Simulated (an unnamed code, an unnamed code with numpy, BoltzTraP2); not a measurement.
## What limits the mobility in K2Se

Wanted: Fröhlich constants, polaron energies and a first estimate of mobilities in K2Se. The cell was relaxed beforehand at this level; its volume lies 8.4 % under that of the starting entry.

Main program and level: unnamed code; DFT LDA, scalar-relativistic, plane waves, PAW.

## 1. The starting structure

It takes space group Fm-3m (No. 225, cubic). The conventional cell has a = 7.456 Å, b = 7.456 Å, c = 7.456 Å, α = 90.00°, β = 90.00°, γ = 90.00°. Nearest to K lie 4 Se at 3.23 Å. Nearest to Se lie 8 K at 3.23 Å. Farther neighbours and most contacts between anions are not listed.

## 2. Tight relaxation

The runs that follow take small differences, which need a base closer to rest than an ordinary relaxation gives.

Input file input.yaml:

```yaml
crystal:
  lattice:
    - [0.0, 3.727841271, 3.727841271]
    - [3.727841271, 0.0, 3.727841271]
    - [3.727841271, 3.727841271, 0.0]
  atoms:
    - { symbol: K, position: [0.25, 0.25, 0.25] }
    - { symbol: K, position: [0.75, 0.75, 0.75] }
    - { symbol: Se, position: [0.0, 0.0, 0.0] }
kpoints:
  mp_grid: { grid: [6, 6, 6] }
hamiltonian:
  xc: lda
scf:
  occupations: { method: fixed }
output:
  forces: true
  stress: true
  eigenvalues: true
relax:
  adjacent_minimum: "off"
  f_tol: 0.001
  max_steps: 60
  cell: { stress_tol: 0.01 }
```

On the command line:

```bash
$ dft run input.yaml --threads 2 --pin off --max-ram 5120MiB --backend cpu --events-out ev --progress --plain --runs-dir out
```

Numbers of over 12 decimals in the logs are rounded to 6 here.

The log of the run:

```text
Engine: dft, x86_64-unknown-linux-gnu
Pseudopotentials: kind: paw
Pseudopotential: K, paw, valence charge 9, recommended cutoff 420 eV (normal), K.paw
Pseudopotential: Se, paw, valence charge 16, recommended cutoff 420 eV (normal), Se.paw
Functional definition: SPW92
  exchange = slater_x
  correlation = pw_c
Crystal: 3 atoms, lattice volume = 103.610 Å³
Basis set: ecut = 420 eV, 2085 PW (Γ)
[...]
F+E_penalty+E_count = -8379.17984358 eV   max|allowed force component| = 7.170e-17 eV/Å   (the final SCF, on the basis selected at the relaxed cell)
  cell:  # Å, volume = 103.5673 Å³
    - [0, 3.727327, 3.727327]
    - [3.727327, 0, 3.727327]
    - [3.727327, 3.727327, 0]
  atoms:
    - { symbol: K, position: [0.250000, 0.250000, 0.250000] }
    - { symbol: K, position: [0.75, 0.75, 0.75] }
    - { symbol: Se, position: [0, 0, 0] }
[key lines of the parts left out:]
SCF converged after 6 iterations
Free energy (F): -8379.179844 eV
Fermi energy:    3.121895 eV
P = ⅓ Tr σ = -0.0059 GPa (-0.059 kbar)
```

It took 2.1 s on 2 threads of Intel Xeon 6975P-C (Granite Rapids), shared host; peak memory 0.41 GiB; 3.9 s of CPU time.

Little changed from the start: no atom moved by 0.005 Å and no cell edge by 0.1 %.

Numbers from this step:

```
free energy                         : -8379.1798 eV
pressure                            : -0.005883 GPa
energy per atom                     : -2793.0599 eV
volume per atom                     : 34.52 Å³
VBM k                               : 0, -0.5, -0.5
CBM k                               : 0, 0, 0
gap on the ground-state mesh        : 2.073 eV
direct gap on the ground-state mesh : 2.299 eV
```

## 3. Effective masses

Central differences along 13 directions give the curvature at each extremum. Two step lengths are used, which the caption names.

Input file input.yaml:

```yaml
crystal:
  lattice:
    - [0.0, 3.7273269165, 3.7273269165]
    - [3.7273269165, 0.0, 3.7273269165]
    - [3.7273269165, 3.7273269165, 0.0]
  atoms:
    - { symbol: K, position: [0.25, 0.25, 0.25] }
    - { symbol: K, position: [0.75, 0.75, 0.75] }
    - { symbol: Se, position: [0.0, 0.0, 0.0] }
kpoints:
  mp_grid: { grid: [6, 6, 6] }
hamiltonian:
  xc: lda
scf:
  occupations: { method: gaussian, width: 0.01 }
  n_extra_bands: 9
output:
  eigenvalues: true
  eigenstates:
    kpoints:
      - [0.0, 0.0, 0.0]
      - [0.0, 0.00474578, 0.00474578]
      - [0.00474578, 0.0, 0.00474578]
      - [0.00474578, 0.00474578, 0.0]
      - [0.003355773, 0.003355773, 0.006711546]
      - [-0.003355773, 0.003355773, 0.0]
      - [0.003355773, 0.006711546, 0.003355773]
      - [-0.003355773, 0.0, 0.003355773]
      [... 98 more points cut here ...]
checkpoint:
  read: start.run
  write: ck
  compress: false
  write_wavefunctions: false
  write_every: 100000
```

The log of the run:

```text
[...]
Crystal: 3 atoms, lattice volume = 103.567 Å³
Basis set: ecut = 420 eV, 2085 PW (Γ)
Bands: 26, of which v1, the nominal top of the filled ones, is band 17 counted from 1 (16 counted from 0)
Symmetry: 48 space group operations
[...]
k-points: 16 of 216
[...]
--- Band table (eV; the first three rows and the last of 16) ---
  k-point 0: bands = [... 13 lower, -7.0511, 2.8955, 2.8955, 2.8955, 5.1947, 8.2767, 8.2767, 10.5595, ... 5 higher]
  k-point 1: bands = [... 13 lower, -6.9810, 2.6657, 2.9332, 2.9332, 5.8166, 8.3118, 8.3118, 9.8867, ... 5 higher]
  k-point 2: bands = [... 13 lower, -6.8534, 2.4232, 3.0093, 3.0093, 6.8962, 8.4621, 8.4621, 8.7839, ... 5 higher]
  k-point 15: bands = [... 13 lower, -6.7397, 2.4262, 2.8771, 3.1058, 6.4739, 8.3140, 9.0637, 9.6773, ... 5 higher]
[key lines of the parts left out:]
SCF converged after 2 iterations
Free energy (F): -8379.179844 eV
Fermi energy:    4.158332 eV
```

The job ended after 2.6 s (2 threads; peak memory 0.44 GiB).

This step gave:

| Property | Result |
| --- | --- |
| gap | 2.073 eV |
| least direct gap at the extrema | 2.299 eV |

Principal masses from central differences at 0.008 and 0.03 1/Å; none where several bands meet, where no mass tensor could be fitted or where the gap at the point is too small for a parabola. Band extrema:

| band | point | k1 | k2 | k3 | valleys in the zone | degeneracy | E - E_VBM (eV) | direct gap there (eV) | m1 (m_e) | m2 (m_e) | m3 (m_e) | DOS mass of one valley (m_e) | conductivity mass (m_e) | non-parabolicity (1/eV) |
| --- | --- | --- | --- | --- | --- | --- | --- | --- | --- | --- | --- | --- | --- | --- |
| conduction | Γ | 0 | 0 | 0 | 1 | 1 | 2.073 | 2.299 | 0.302 | 0.302 | 0.302 | 0.302 | 0.302 | - |
| valence | X | 0 | -0.5 | -0.5 | 3 | 2 | 0 | 3.179 | - | - | - | - | - | - |

The refined gap is 2.073 eV, within a few meV of the value on the ground-state mesh.

## 4. Deformation potentials

Levels of different cells share no zero. Differences between bands need none; single edges are taken against the potential at the nuclei and a deep semicore band.

This step: DFT LDA, scalar-relativistic, plane waves, PAW (unnamed code with numpy post-processing).

Numbers from this step:

| Item | Value |
| --- | --- |
| bulk modulus | 20.5 GPa |
| conduction volume potential | -1.646 eV, from the deepest semicore band |
| valence volume potential | 0.395 eV, from the deepest semicore band |
| C11 | 34.1 GPa |
| C12 | 13.7 GPa |
| C44 | 8.8 GPa |
| volume deformation potential of the gap | -2.041 eV, dE_gap/dlnV |
| pressure coefficient of the gap | 99.5 meV/GPa |

Central differences at +-0.005; hydro per unit volume strain; trig: xy = yz = xz; mean over a degenerate set; potential at the nuclei: smooth potential under a Gaussian of 0.2 Å, mean over atoms; neither reference gives absolute potentials. Deformation, by row:

| strain | band | point | kx (Å⁻¹) | ky (Å⁻¹) | kz (Å⁻¹) | dE/d(strain), from the electrostatic potential at the nuclei (eV) | the same from the deepest semicore band (eV) | lowest branch less the mean (eV) | highest branch less the mean (eV) |
| --- | --- | --- | --- | --- | --- | --- | --- | --- | --- |
| hydro | conduction | Γ | 0 | 0 | 0 | -0.658 | -1.646 | - | - |
| hydro | valence | X | -0.843 | 0 | 0 | 1.383 | 0.395 | 0 | 0 |
| zz | conduction | Γ | 0 | 0 | 0 | -0.653 | -1.704 | - | - |
| zz | valence | X | -0.843 | 0 | 0 | 0.893 | -0.158 | -0.296 | 0.296 |
| zz | valence | X | 0 | 0 | -0.843 | 2.397 | 1.345 | 0 | 0 |
| trig | conduction | Γ | 0 | 0 | 0 | -0.001 | 0.023 | - | - |
| trig | valence | X | -0.843 | 0 | 0 | 0 | 0.024 | -2.1 | 2.1 |

One per cent more volume, by uniform scaling, moves the gap of 2.07 eV by -20 meV.

## 5. Linear response at Γ

The response to fields and displacements at Γ gives ε∞, the Born charges and the optical modes.

This step: DFT LDA, scalar-relativistic, plane waves, PAW (unnamed code).

input.yaml, the sections that differ from step 3:

```yaml
scf:
  occupations: { method: fixed }
output:
  eigenvalues: true
phonons:
  method: dfpt
  dielectric: true
  rigid_motions: translations
# crystal, kpoints, hamiltonian: as in step 3
# checkpoint: removed
```

The log of the run:

```text
[...]
Crystal: 3 atoms, lattice volume = 103.567 Å³
Basis set: ecut = 420 eV, 2085 PW (Γ), exchange–correlation on 72×72×72 points (8 copies of the dense FFT grid, shifted against one another)
Bands: 21, of which v1, the nominal top of the filled ones, is band 17 counted from 1 (16 counted from 0)
[... 1 set-up line as in the run before ...]
k-points: 46 of 216 (irreducible under 4 space group operations, time reversal used)
[...]
optical modes at Γ + LO–TO along q̂ = [1.0000, 0.0000, 0.0000]:
      ω (cm⁻¹)  modes    IR ((D/Å)²/amu)
[...]
optical modes at Γ + LO–TO along q̂ = [0.0000, 1.0000, 0.0000]:
      ω (cm⁻¹)  modes    IR ((D/Å)²/amu)
[...]
173.06      1             2.0347
  optical modes at Γ + LO–TO along q̂ = [0.0000, 0.0000, 1.0000]:
      ω (cm⁻¹)  modes    IR ((D/Å)²/amu)
        127.17      3             0.0000
        133.18      2             4.0695
        173.06      1             2.0347
[key lines of the parts left out:]
SCF converged after 9 iterations
Free energy (F): -8379.179844 eV
Fermi energy:    3.121895 eV
```

The job ended after 23 s (2 threads; peak memory 0.76 GiB; 43 s of CPU time).

Numbers from this step:

| Property | Result |
| --- | --- |
| point group | m-3m |

ε∞:

```
3.43 0.00 0.00
0.00 3.43 0.00
0.00 0.00 3.43
```

ε₀ (ions relaxed, fixed cell):

```
5.79 0.00 0.00
0.00 5.79 0.00
0.00 0.00 5.79
```

Born charge (rows field, columns displacement) (e), principal values of the symmetric part by kind of site:

| atom | atoms with these values | low | middle | high | mean |
| --- | --- | --- | --- | --- | --- |
| K1 | 2 | 0.93 | 0.93 | 0.93 | 0.93 |
| Se3 | 1 | -1.86 | -1.86 | -1.86 | -1.86 |

In full for Se3:

```
-1.86  0.00  0.00
 0.00 -1.86  0.00
 0.00  0.00 -1.86
```

Transverse modes. Lines of the infrared spectrum (strongest = 100):

| position (cm⁻¹) | label | IR intensity ((D/A)^2/amu), degenerate modes summed, relative |
| --- | --- | --- |
| 127 | T2g | 0.0 |
| 133 | T1u | 100 |

No LO-TO term; unit eigenvectors of the mass-weighted matrix. Modes at Γ, with each element's share of the kinetic energy:

| mode | frequency (cm⁻¹) | symmetry | K % | Se % |
| --- | --- | --- | --- | --- |
| 1 | 0.0 | T1u | 50 | 50 |
| 2 | 0.0 | T1u | 50 | 50 |
| 3 | 0.0 | T1u | 50 | 50 |
| 4 | 127.2 | T2g | 100 | 0 |
| 5 | 127.2 | T2g | 100 | 0 |
| 6 | 127.2 | T2g | 100 | 0 |
| 7 | 133.2 | T1u | 50 | 50 |
| 8 | 133.2 | T1u | 50 | 50 |
| 9 | 133.2 | T1u | 50 | 50 |

Displacements in mode 4 (127.2 cm⁻¹), the largest set to 1:
```
K1   0.19  0.41  1.00
K2  -0.19 -0.41 -1.00
Se3  0.00  0.00  0.00
```

Displacements in mode 8 (133.2 cm⁻¹), the largest set to 1:
```
K1  -0.68 -0.32 -1.00
K2  -0.68 -0.32 -1.00
Se3  0.68  0.32  0.99
```

The ions raise the dielectric constant from 3.43 to 5.79, as means over the axes. At Γ itself the modes leave out the LO-TO term; with it the longitudinal polar modes lie above their transverse partners.

## 6. Polaron and mobility models

The masses and dielectric data now enter closed formulas: Feynman's polaron for polar coupling, and, with the potentials and the stiffness, relaxation times for acoustic, polar and impurity scattering.

This step: DFT LDA, scalar-relativistic, plane waves, PAW (unnamed code with numpy post-processing).

Numbers from this step:

```yaml
electron_hydrogenic_level: 122 meV, effective-mass donor or acceptor, conductivity mass and static constant
electron_bohr_radius: 10.2 Å
```

Parabolic valleys; elastic rates added, polar scattering with in-scattering (Rode's ladder). Electrons at 300 K, model:

| n = N_ionised (cm^-3) | mobility (cm²/Vs) | \|S\| (uV/K) | conductivity (S/cm) | power factor (uW/cm K²) |
| --- | --- | --- | --- | --- |
| 1.00e15 | 82.8 | 936 | 0.0133 | 0.0116 |
| 1.00e16 | 81.5 | 740 | 0.131 | 0.0714 |
| 1.00e17 | 76.2 | 549 | 1.22 | 0.367 |
| 1.00e18 | 65.9 | 363 | 10.6 | 1.39 |
| 1.00e19 | 60.3 | 180 | 96.6 | 3.13 |
| 1.00e20 | 55.5 | 55 | 889 | 2.72 |

Isotropic Froehlich model, one effective LO mode; binding, v, w, mass and radius near 0 K, while the mobility takes v and w at 300 K. Polarons, by row:

| carrier | Froehlich alpha | alpha hw (meV) | Feynman binding energy (meV) | v | w | model mass v²/w² (band masses) | radius (Å) | Hellwarth mobility at 300 K (cm²/Vs) |
| --- | --- | --- | --- | --- | --- | --- | --- | --- |
| electron | 1.64 | 35.3 | 36.2 | 3.14 | 2.72 | 1.33 | 47.4 | 59.6 |
| hole | 8.76 | 188 | 239 | 9.4 | 1.29 | 53.3 | 2.6 | 0.0461 |

300 K, model. The mobility, electron, mobility by carriers:

| carriers (cm^-3) | mobility, electron, mobility (cm²/Vs) |
| --- | --- |
| 1.0e15 | 82.8 |
| 1.0e16 | 81.5 |
| 1.0e17 | 76.2 |
| 1.0e18 | 65.9 |
| 1.0e19 | 60.3 |
| 1.0e20 | 55.5 |

Models at n = N_ionised = 1e16 cm^-3; no intervalley or optical deformation scattering. The electron mobility by temperature; values in cm²/Vs:

| temperature (K) | Hellwarth polaron | acoustic | polar optical | impurity | total |
| --- | --- | --- | --- | --- | --- |
| 100 | 203 | 76400 | 593 | 4450 | 426 |
| 150 | 110 | 41600 | 217 | 6920 | 192 |
| 200 | 81.5 | 27000 | 132 | 9610 | 125 |
| 300 | 59.6 | 14700 | 83.6 | 15500 | 81.5 |
| 400 | 50 | 9570 | 67 | 22000 | 65.8 |
| 500 | 44.3 | 6850 | 58.3 | 28900 | 57.4 |
| 700 | 37.4 | 4130 | 48.5 | 44100 | 47.6 |

Models at n = N_ionised = 1e16 cm^-3; no intervalley or optical deformation scattering. Hole mobility, Hellwarth polaron against temperature:

| temperature (K) | hole mobility, Hellwarth polaron (cm²/Vs) |
| --- | --- |
| 100 | 0.215 |
| 150 | 0.0781 |
| 200 | 0.0528 |
| 300 | 0.0461 |
| 400 | 0.0489 |
| 500 | 0.0523 |
| 700 | 0.0572 |

Formulas: α = (e²/4πε₀ħ)(1/ε∞ − 1/ε₀)√(m/2ħω) with the density-of-states mass of one valley; Feynman's variational v and w at temperature (Ōsaka), with Hellwarth's mobility on the conductivity mass; acoustic rate ∝ D² kT g(E)/C; Brooks–Herring impurities; elastic rates added at each energy, and the polar term solved with its in-scattering on Rode's ladder of energies E ± ħω; hydrogenic level 13.6 eV · m/ε₀² on the conductivity mass. The relaxation-time rows were computed again from the same inputs, since a first pass had left out the in-scattering and read low.

The models took:

| Item | Value |
| --- | --- |
| masses from | DFT LDA, scalar-relativistic, plane waves, PAW  |
| coupling from | DFT LDA, scalar-relativistic, plane waves, PAW  |
| ε∞ | 3.431  |
| ε static | 5.793  |
| LO energy | 21.46 meV, effective (Hellwarth-Biaggio B) |
| longitudinal modulus | 32.9 GPa |
| potential reference | deepest semicore band  |
| electron DOS mass | 0.302 m_e, one valley and band |
| electron conductivity mass | 0.302 m_e |
| electron valleys or bands | 1  |
| electron deformation potential | 1.65 eV (0.5 at least) |
| hole DOS mass | 8.57 m_e, one valley and band |
| hole conductivity mass | 12.3 m_e |
| hole valleys or bands | 6  |

## 7. What came out

* electron polaron: α = 1.64, binding 36.2 meV, Hellwarth mobility (polar modes) 59.6 cm²/Vs at 300 K
* hole polaron: α = 8.76, binding 239 meV, Hellwarth mobility (polar modes) 0.0461 cm²/Vs at 300 K
* electron mobility, model, 300 K, 1e17 cm⁻³: 76.2 cm²/Vs
* electron hydrogenic level: 122 meV, effective-mass donor or acceptor, conductivity mass and static constant
* electron bohr radius: 10.2 Å

The relaxation-time mobilities include in-scattering, computed again from the inputs after a first pass without it. The electron couples with intermediate strength. The hole couples strongly (α over 6): the continuum model fails near the lattice spacing, and a small polaron is likely. No relaxation-time mobility is given for the hole: its polar coupling is too strong for a scattering picture. The continuum model cannot tell whether a carrier traps itself on a few atoms, as holes do in many halides and oxides. The polaron radius of the hole lies under the size of the cell, where the continuum picture fails. Two models stand side by side: the polaron model dresses the carrier and counts polar modes alone, while the relaxation-time model keeps the bare mass and adds acoustic and impurity scattering, so their mobilities need not agree. Hellwarth's formula also reads low where kT is well under the phonon energy, by about 3kT/2ħω. For electrons at 300 K and 1e16 cm⁻³ the polar optical scattering limits the model's mobility. These are closed-form models on parabolic, isotropic bands, good for trends. They leave out intervalley, optical deformation and piezoelectric scattering, so where polar coupling is weak the mobilities can be several times too high, for holes up to ten times. Semilocal functionals usually give gaps that are too small, and light masses that are too light along with them. Spin–orbit coupling is left out, which can shift and split bands of the heavier elements.

[Launcher and loader lines and one remark on files are left out of these logs.]

[Logs are printed without paths, hosts, clocks, repeated set-up lines and the standing remarks that a program may print on its own settings, such as how far it seeks lower states.]

[Hosts, paths, dates, database ids (printed as entryN), source tags and the programs' standing remarks are cut or masked in the printed files.]
